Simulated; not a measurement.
**Optical spectrum of V2O5, level by level**

How far do the settings move the optical read-outs of V2O5?

Program: an electronic-structure code. Level of theory: DFT, PBEsol+U, plane-wave PAW, default files, scalar-relativistic, independent-particle optical response without local fields. Results are calculated unless marked as measured.

## (1) Set-up

Symmetry: Pmmn, No. 59, orthorhombic system. Conventional cell: a = 3.564 Å, b = 11.512 Å, c = 4.368 Å, α = 90.00°, β = 90.00°, γ = 90.00°. V has 5 O at 1.58 to 2.02 Å nearest. Nearest to O lie 2 V at 1.78 Å. O has 3 V at 1.88 to 2.02 Å nearest. Nearest to O lie 1 V at 1.58 Å. Farther neighbours and most contacts between anions are not listed.

## (2) Spectrum

The spectrum is a sum over vertical transitions between filled and empty bands at the fixed density, so many empty bands are needed.

The input, input.yaml:

```yaml
crystal:
  lattice:
    - [3.564, 0.0, 0.0]
    - [0.0, 11.512, 0.0]
    - [0.0, 0.0, 4.368]
  atoms:
    - { symbol: V, position: [0.5, 0.64882, 0.8917] }
    - { symbol: V, position: [0.5, 0.35118, 0.8917] }
    - { symbol: V, position: [0.0, 0.14882, 0.1083] }
    - { symbol: V, position: [0.0, 0.85118, 0.1083] }
    - { symbol: O, position: [0.5, 0.5, 0.001] }
    - { symbol: O, position: [0.0, 0.0, 0.999] }
    - { symbol: O, position: [0.5, 0.8189, 0.003] }
    - { symbol: O, position: [0.5, 0.1811, 0.003] }
    - { symbol: O, position: [0.0, 0.3189, 0.997] }
    - { symbol: O, position: [0.0, 0.6811, 0.997] }
    - { symbol: O, position: [0.5, 0.6457, 0.531] }
    - { symbol: O, position: [0.5, 0.3543, 0.531] }
    - { symbol: O, position: [0.0, 0.1457, 0.469] }
    - { symbol: O, position: [0.0, 0.8543, 0.469] }
kpoints:
  mp_grid: { grid: [6, 2, 5] }
scf:
  occupations: { method: gaussian, width: 0.02 }
hamiltonian:
  xc: pbesol
  pseudopotentials: { kind: paw }
  hubbard: [{ species: V, l: d, u_eff: 3.25 }]
output:
  optics:
    e_range: [0, 12]
    de: 0.05
    sigma: 0.1
    nscf_kmesh: { grid: [6, 2, 6] }
    bands: { spectra_wanted_up_to: 12 }
```

The run is started by

```sh
$ dft run input.yaml --threads 8 --pin off --max-ram 16384MiB --backend cpu --events-out ev --progress --plain --runs-dir out
```

Numbers of over 12 decimals in the logs are rounded to 6 here.

Output:

```text
[...]
Crystal: 14 atoms, lattice volume = 179.214 Å³
Basis set: ecut = 420 eV, 3495 PW (Γ)
Bands: 70, of which v1, the nominal top of the filled ones, is band 56 counted from 1 (55 counted from 0)
[...]
Space group: Pmmn (ITA 59), of the structure as read, at distance tolerance 5.6e-5 Å
k-points: 24 of 60
[...]
preconditioner: auto → Resta (q_TF=auto, 2.523 Å⁻¹)  ε∞=7.8  [insulator: Δε(μ)=1.669 eV  Ē_g=9.525 eV  σ=0.020 eV  W_gap=1.00  n_scr=48 (ndim 8)  ℏωp=24.8 eV  f_vac=0.083  D(μ)=0.00/eV (n_scr^D=0)  ε∞_Penn≈7.8]
[...]
SCF 1 converged in 18 iterations: F = -17142.437823 eV  dr2 = 7.86e-12
[...]
SCF converged after 18 iterations
Free energy (F): -17142.437823 eV
[...]
Fermi energy:    5.298195 eV
[...]
(head of the table of spectra)
# eps_inf(xx yy zz) = 5.651682 6.362698 6.240735
# eps_inf_bands = all
# eps_inf_summed_bands(xx yy zz) = 5.353590 6.078396 5.984893
# eps_inf_completed(xx yy zz) = 5.651682 6.362698 6.240735
# k_sum = mesh_cells
# eps2_relative_error = 0.0018
# eps_inf_relative_error = 0.0042
# f_sum_n_eff(xx yy zz) = 41.734325 42.927217 45.538477 of n_electrons = 112.000000
# f_sum_n_eff_momentum_only(xx yy zz) = 34.846531 35.655553 36.842215
# n_bands = 99
# n_bands_set_by = photon_energy
# valid_up_to_ev = 17.914759
# evaluated_top_ev = 84.200000
# all_electron_strengths = true
# band_completion = completed
# lanczos_steps = 25
# wanted_up_to_ev = 12.000000
# change_inside_cells = 0.0050 (estimated)
```

Elapsed: 93 s, on 8 threads of Arm Neoverse V1, shared host; peak memory 3.1 GiB.

Numbers from this step:

```
electronic dielectric constant ε∞, mean over x, y and z (by symmetry where fewer were run)                                                          : 6.085
absorption onset, first axis (α over 10⁴ cm⁻¹, or the direct gap if that lies higher)                                                               : 2.591 eV
main peak of Im epsilon, first axis                                                                                                                 : 3.025 eV
photocurrent from vertical transitions in a film 500 nm thick on a perfect mirror (two passes), AM1.5G, no front reflection, all carriers collected : 5.871 mA/cm²
least direct gap on the mesh                                                                                                                        : 2.436 eV
bands summed                                                                                                                                        : 99
spectra valid up to                                                                                                                                 : 17.91 eV
program's estimate of the k-sum error in Im epsilon                                                                                                 : 0.18 %
electrons in the f-sum                                                                                                                              : 41.73
```

The Im ε has structure finer than the step of the table below, so its rows give means over 0.5 eV, whole bins alone (the curve runs from 0 to 10 eV). Peaks (eV: height): E ∥ x 3.00: 10.4, 4.15: 10.0, 5.45: 7.00, 8.30: 4.63; E ∥ y 2.90: 13.3, 4.10: 11.0, 6.55: 5.86; E ∥ z 4.00: 10.0, 6.15: 11.7.

The Im ε by photon energy; means over each step:

```
photon energy (eV)  E ∥ x  E ∥ y   E ∥ z
               2.0      0      0       0
               2.5  0.303   1.12  0.0912
               3.0   6.91   9.46   0.476
               3.5   2.21   3.95    1.98
               4.0   6.65   9.74    8.62
               4.5   6.99   6.83    5.59
               5.0   4.33   4.06    5.54
               5.5   6.31   3.81    8.36
               6.0   4.85   4.25    10.8
               6.5   4.86   5.58    10.3
               7.0   4.31   5.33    9.55
               7.5   3.83   5.01    7.61
               8.0   3.12   4.52    6.15
               8.5   2.86   2.34    2.58
               9.0   1.41   1.24    1.77
               9.5  0.871  0.999    1.17
```

## (3) Functional r2SCAN

Against step 2, at the same geometry, the functional and the cutoff change.

One rung up from the GGA: a meta-GGA.

This step: DFT, r2SCAN+U, plane-wave PAW, default files, scalar-relativistic, independent-particle optical response without local fields.

input.yaml: that of step 2 with these lines changed.

```diff
@@ -25,3 +25,3 @@
 hamiltonian:
-  xc: pbesol
+  xc: r2scan
   pseudopotentials: { kind: paw }
```

Total energies of two functionals don't compare. The cutoff isn't typed and follows the default for these files.

Output:

```text
[...]
Crystal: 14 atoms, lattice volume = 179.214 Å³
Basis set: ecut = 500 eV, 4559 PW (Γ), exchange–correlation on 108×360×128 points (64 copies of the dense FFT grid, shifted against one another)
Bands: 70, of which v1, the nominal top of the filled ones, is band 56 counted from 1 (55 counted from 0)
[...]
k-points: 24 of 60
[...]
SCF 1 converged in 17 iterations: F = -17348.790075 eV  dr2 = 7.83e-12
[...]
SCF converged after 17 iterations
Free energy (F): -17348.790075 eV
[...]
Fermi energy:    5.169189 eV
[...]
(head of the table of spectra)
# eps_inf(xx yy zz) = 5.043758 5.668973 5.724912
# eps_inf_bands = all
# eps_inf_summed_bands(xx yy zz) = 4.755940 5.393730 5.479174
# eps_inf_completed(xx yy zz) = 5.043758 5.668973 5.724912
# k_sum = mesh_cells
# eps2_relative_error = 0.0019
# eps_inf_relative_error = 0.0042
# f_sum_n_eff(xx yy zz) = 42.890271 44.136412 47.144690 of n_electrons = 112.000000
# f_sum_n_eff_momentum_only(xx yy zz) = 32.607434 33.394110 34.748517
# n_bands = 99
# n_bands_set_by = photon_energy
# valid_up_to_ev = 19.029805
# evaluated_top_ev = 88.300000
# all_electron_strengths = true
# band_completion = completed
# lanczos_steps = 20
# wanted_up_to_ev = 12.000000
# change_inside_cells = 0.0049 (estimated)
```

It took 2.3 min on 8 threads; peak memory 3.5 GiB.

Numbers from this step:

- electronic dielectric constant ε∞, mean over x, y and z (by symmetry where fewer were run): 5.479
- absorption onset, first axis (α over 10⁴ cm⁻¹, or the direct gap if that lies higher): 2.974 eV
- main peak of Im epsilon, first axis: 3.433 eV
- photocurrent from vertical transitions in a film 500 nm thick on a perfect mirror (two passes), AM1.5G, no front reflection, all carriers collected: 2.448 mA/cm²
- least direct gap on the mesh: 2.827 eV
- spectra valid up to: 19.03 eV
- program's estimate of the k-sum error in Im epsilon: 0.19 %
- electrons in the f-sum: 42.89

The Im ε, E ∥ x has structure finer than the step of the table below, so its rows give means over 0.25 eV, whole bins alone (the curve runs from 0 to 10 eV). Peaks (eV: height): base run 3.000: 10.4, 4.150: 10.0, 5.450: 7.00, 8.300: 4.63; functional r2SCAN 3.450: 8.49, 4.500: 8.38, 5.750: 6.76, 7.150: 5.14, 8.650: 4.79.

The runs together, line E ∥ x. The Im ε, E ∥ x by photon energy; means over each step:

```
photon energy (eV)  base run  functional r2SCAN
              2.25    6.0e-4                  0
              2.50     0.113                  0
              2.75      2.67            0.00981
              3.00      9.03              0.426
              3.25      3.61               4.72
              3.50      1.91               6.72
              3.75      3.30               2.13
              4.00      6.69               2.68
              4.25      9.05               4.29
              4.50      7.05               7.94
              4.75      5.00               7.32
              5.00      3.98               5.42
              5.25      5.51               4.00
              5.50      6.74               4.32
              5.75      5.10               6.46
              6.00      4.88               5.31
              6.25      4.84               4.29
              6.50      4.79               4.63
              6.75      5.12               4.58
              7.00      4.20               4.77
              7.25      3.72               4.62
              7.50      4.01               3.65
              7.75      3.26               3.45
              8.00      2.83               3.67
              8.25      4.14               3.11
              8.50      2.63               3.83
              8.75      1.63               3.54
              9.00      1.60               1.74
              9.25     0.911               1.41
              9.50     0.887               1.15
              9.75     0.892              0.643
```

ε∞ goes from 6.09 to 5.48, the least direct gap goes from 2.44 to 2.83 eV, the onset goes from 2.59 to 2.97 eV and the main peak goes from 3.02 to 3.43 eV, at 1.5 times the base run's time.

## (4) Functional LDA

The cell stays as it is, so only the potential changes with the functional.

This step: DFT, LDA+U, plane-wave PAW, default files, scalar-relativistic, independent-particle optical response without local fields.

input.yaml: that of step 3 with these lines changed.

```diff
@@ -25,3 +25,3 @@
 hamiltonian:
-  xc: r2scan
+  xc: lda
   pseudopotentials: { kind: paw }
```

Output:

```text
[...]
Crystal: 14 atoms, lattice volume = 179.214 Å³
Basis set: ecut = 420 eV, 3495 PW (Γ)
Bands: 70, of which v1, the nominal top of the filled ones, is band 56 counted from 1 (55 counted from 0)
[...]
k-points: 24 of 60
[...]
SCF 1 converged in 19 iterations: F = -16986.768217 eV  dr2 = 2.43e-13
[...]
SCF converged after 19 iterations
Free energy (F): -16986.768217 eV
[...]
Fermi energy:    4.996193 eV
[...]
(head of the table of spectra)
# eps_inf(xx yy zz) = 5.756094 6.487921 6.334939
# eps_inf_bands = all
# eps_inf_summed_bands(xx yy zz) = 5.466766 6.211237 6.087767
# eps_inf_completed(xx yy zz) = 5.756094 6.487921 6.334939
# k_sum = mesh_cells
# eps2_relative_error = 0.0018
# eps_inf_relative_error = 0.0043
# f_sum_n_eff(xx yy zz) = 42.266009 43.371007 46.023219 of n_electrons = 112.000000
# f_sum_n_eff_momentum_only(xx yy zz) = 35.515513 36.236216 37.455946
# n_bands = 100
# n_bands_set_by = photon_energy
# valid_up_to_ev = 18.141746
# evaluated_top_ev = 84.200000
# all_electron_strengths = true
# band_completion = completed
# lanczos_steps = 21
# wanted_up_to_ev = 12.000000
# change_inside_cells = 0.0049 (estimated)
```

Run time: 88 s. Hardware: 8 threads; peak memory 3.2 GiB; 11 min of CPU time.

This step gave:

| Quantity | Value |
| --- | --- |
| electronic dielectric constant ε∞, mean over x, y and z (by symmetry where fewer were run) | 6.193 |
| absorption onset, first axis (α over 10⁴ cm⁻¹, or the direct gap if that lies higher) | 2.531 eV |
| main peak of Im epsilon, first axis | 2.962 eV |
| photocurrent from vertical transitions in a film 500 nm thick on a perfect mirror (two passes), AM1.5G, no front reflection, all carriers collected | 6.592 mA/cm² |
| least direct gap on the mesh | 2.371 eV |
| bands summed | 100 |
| spectra valid up to | 18.14 eV |
| program's estimate of the k-sum error in Im epsilon | 0.18 % |
| electrons in the f-sum | 42.27 |

The runs together, line E ∥ x. Im ε, E ∥ x against photon energy; read off at these points:

```
photon energy (eV)  base run  functional LDA
             2.250    1.2e-5          3.0e-4
             2.500    0.0728           0.168
             2.750      2.08            4.13
             2.950      9.13            10.9
             3.000      10.4            10.5
             3.250      2.90            1.93
             3.500      1.71            2.02
             3.750      3.21            3.43
             4.000      6.46            8.03
             4.100      9.57            10.2
             4.150      10.0            9.95
             4.250      9.12            8.86
             4.500      7.15            6.90
             4.750      4.85            4.70
             5.000      3.84            3.78
             5.250      5.60            5.97
             5.450      7.00            6.97
             5.500      6.96            6.82
             5.750      4.91            4.85
             6.000      4.90            5.08
             6.250      4.78            4.81
             6.500      4.77            4.69
             6.750      5.30            5.08
             7.000      4.10            4.05
             7.250      3.65            3.70
             7.500      4.09            4.18
             7.750      3.18            2.94
             8.000      2.70            2.75
             8.250      4.56            4.56
             8.300      4.63            4.35
             8.500      2.42            2.38
             8.750      1.54            1.52
             9.000      1.76            1.82
             9.250     0.821           0.897
             9.500     0.900            1.04
             9.750     0.888           0.991
            10.000     0.865               -
```

ε∞ goes from 6.09 to 6.19, the least direct gap goes from 2.44 to 2.37 eV, the onset goes from 2.59 to 2.53 eV and the main peak goes from 3.02 to 2.96 eV, at about the same cost.

## (5) No Hubbard U

A Hubbard U on the d or f shell pushes filled and empty states of that shell apart.

This step: DFT, PBEsol, plane-wave PAW, default files, scalar-relativistic, independent-particle optical response without local fields.

input.yaml: that of step 4 with these lines changed.

```diff
@@ -23,7 +23,6 @@
 scf:
-  occupations: { method: gaussian, width: 0.02 }
+  occupations: { method: fixed }
 hamiltonian:
-  xc: lda
+  xc: pbesol
   pseudopotentials: { kind: paw }
-  hubbard: [{ species: V, l: d, u_eff: 3.25 }]
 output:
```

Output:

```text
[...]
Crystal: 14 atoms, lattice volume = 179.214 Å³
Basis set: ecut = 420 eV, 3495 PW (Γ)
Bands: 70, of which v1, the nominal top of the filled ones, is band 56 counted from 1 (55 counted from 0)
[...]
k-points: 24 of 60
[...]
SCF 1 converged in 15 iterations: F = -17156.488593 eV  dr2 = 8.86e-12
[...]
SCF converged after 15 iterations
Free energy (F): -17156.488593 eV
[...]
Fermi energy:    4.065681 eV
[...]
(head of the table of spectra)
# eps_inf(xx yy zz) = 6.198932 6.869345 6.326388
# eps_inf_bands = all
# eps_inf_summed_bands(xx yy zz) = 5.904335 6.587310 6.072713
# eps_inf_completed(xx yy zz) = 6.198932 6.869345 6.326388
# k_sum = mesh_cells
# eps2_relative_error = 0.0021
# eps_inf_relative_error = 0.0042
# f_sum_n_eff(xx yy zz) = 41.800589 42.886647 45.581983 of n_electrons = 112.000000
# f_sum_n_eff_momentum_only(xx yy zz) = 34.979329 35.678537 36.815028
# n_bands = 99
# n_bands_set_by = photon_energy
# valid_up_to_ev = 18.023685
# evaluated_top_ev = 83.800000
# all_electron_strengths = true
# band_completion = completed
# lanczos_steps = 20
# wanted_up_to_ev = 12.000000
# change_inside_cells = 0.0049 (estimated)
```

Elapsed: 74 s, on 8 threads; peak memory 2.7 GiB.

This step gave:

| Property | Result |
| --- | --- |
| electronic dielectric constant ε∞, mean over x, y and z (by symmetry where fewer were run) | 6.465 |
| absorption onset, first axis (α over 10⁴ cm⁻¹, or the direct gap if that lies higher) | 2.214 eV |
| main peak of Im epsilon, first axis | 2.653 eV |
| photocurrent from vertical transitions in a film 500 nm thick on a perfect mirror (two passes), AM1.5G, no front reflection, all carriers collected | 11.01 mA/cm² |
| least direct gap on the mesh | 2.046 eV |
| bands summed | 99 |
| spectra valid up to | 18.02 eV |
| program's estimate of the k-sum error in Im epsilon | 0.21 % |
| electrons in the f-sum | 41.80 |

The Im ε, E ∥ x has structure finer than the step of the table below, so its rows give means over 0.25 eV, whole bins alone (the curve runs from 0 to 10 eV). Peaks (eV: height): base run 3.000: 10.4, 4.150: 10.0, 5.450: 7.00, 8.300: 4.63; no Hubbard U 2.650: 14.0, 4.050: 9.31, 5.450: 6.89, 8.150: 4.34.

The runs together, line E ∥ x. The Im ε, E ∥ x by photon energy; means over each step:

```csv
photon energy (eV),base run,no Hubbard U
1.75,0,0
2.00,0,0.0160
2.25,6.0e-4,0.618
2.50,0.113,7.35
2.75,2.67,9.55
3.00,9.03,1.99
3.25,3.61,1.55
3.50,1.91,3.15
3.75,3.30,4.60
4.00,6.69,8.29
4.25,9.05,7.55
4.50,7.05,6.81
4.75,5.00,5.01
5.00,3.98,4.29
5.25,5.51,5.93
5.50,6.74,6.59
5.75,5.10,5.21
6.00,4.88,4.61
6.25,4.84,4.93
6.50,4.79,5.25
6.75,5.12,4.96
7.00,4.20,4.26
7.25,3.72,4.63
7.50,4.01,3.59
7.75,3.26,2.49
8.00,2.83,3.09
8.25,4.14,3.53
8.50,2.63,2.33
8.75,1.63,1.77
9.00,1.60,1.61
9.25,0.911,0.901
9.50,0.887,0.811
9.75,0.892,0.905
```

ε∞ goes from 6.09 to 6.46, the least direct gap goes from 2.44 to 2.05 eV, the onset goes from 2.59 to 2.21 eV and the main peak goes from 3.02 to 2.65 eV, in 79 % of the base run's time.

(Part 1 of 2 ends here.)

[Logs are printed without paths, hosts, clocks, repeated set-up lines and the standing remarks that a program may print on its own settings, such as how far it seeks lower states.]

[Hosts, paths, dates, database ids (printed as entryN), source tags and the programs' standing remarks are cut or masked in the printed files.]
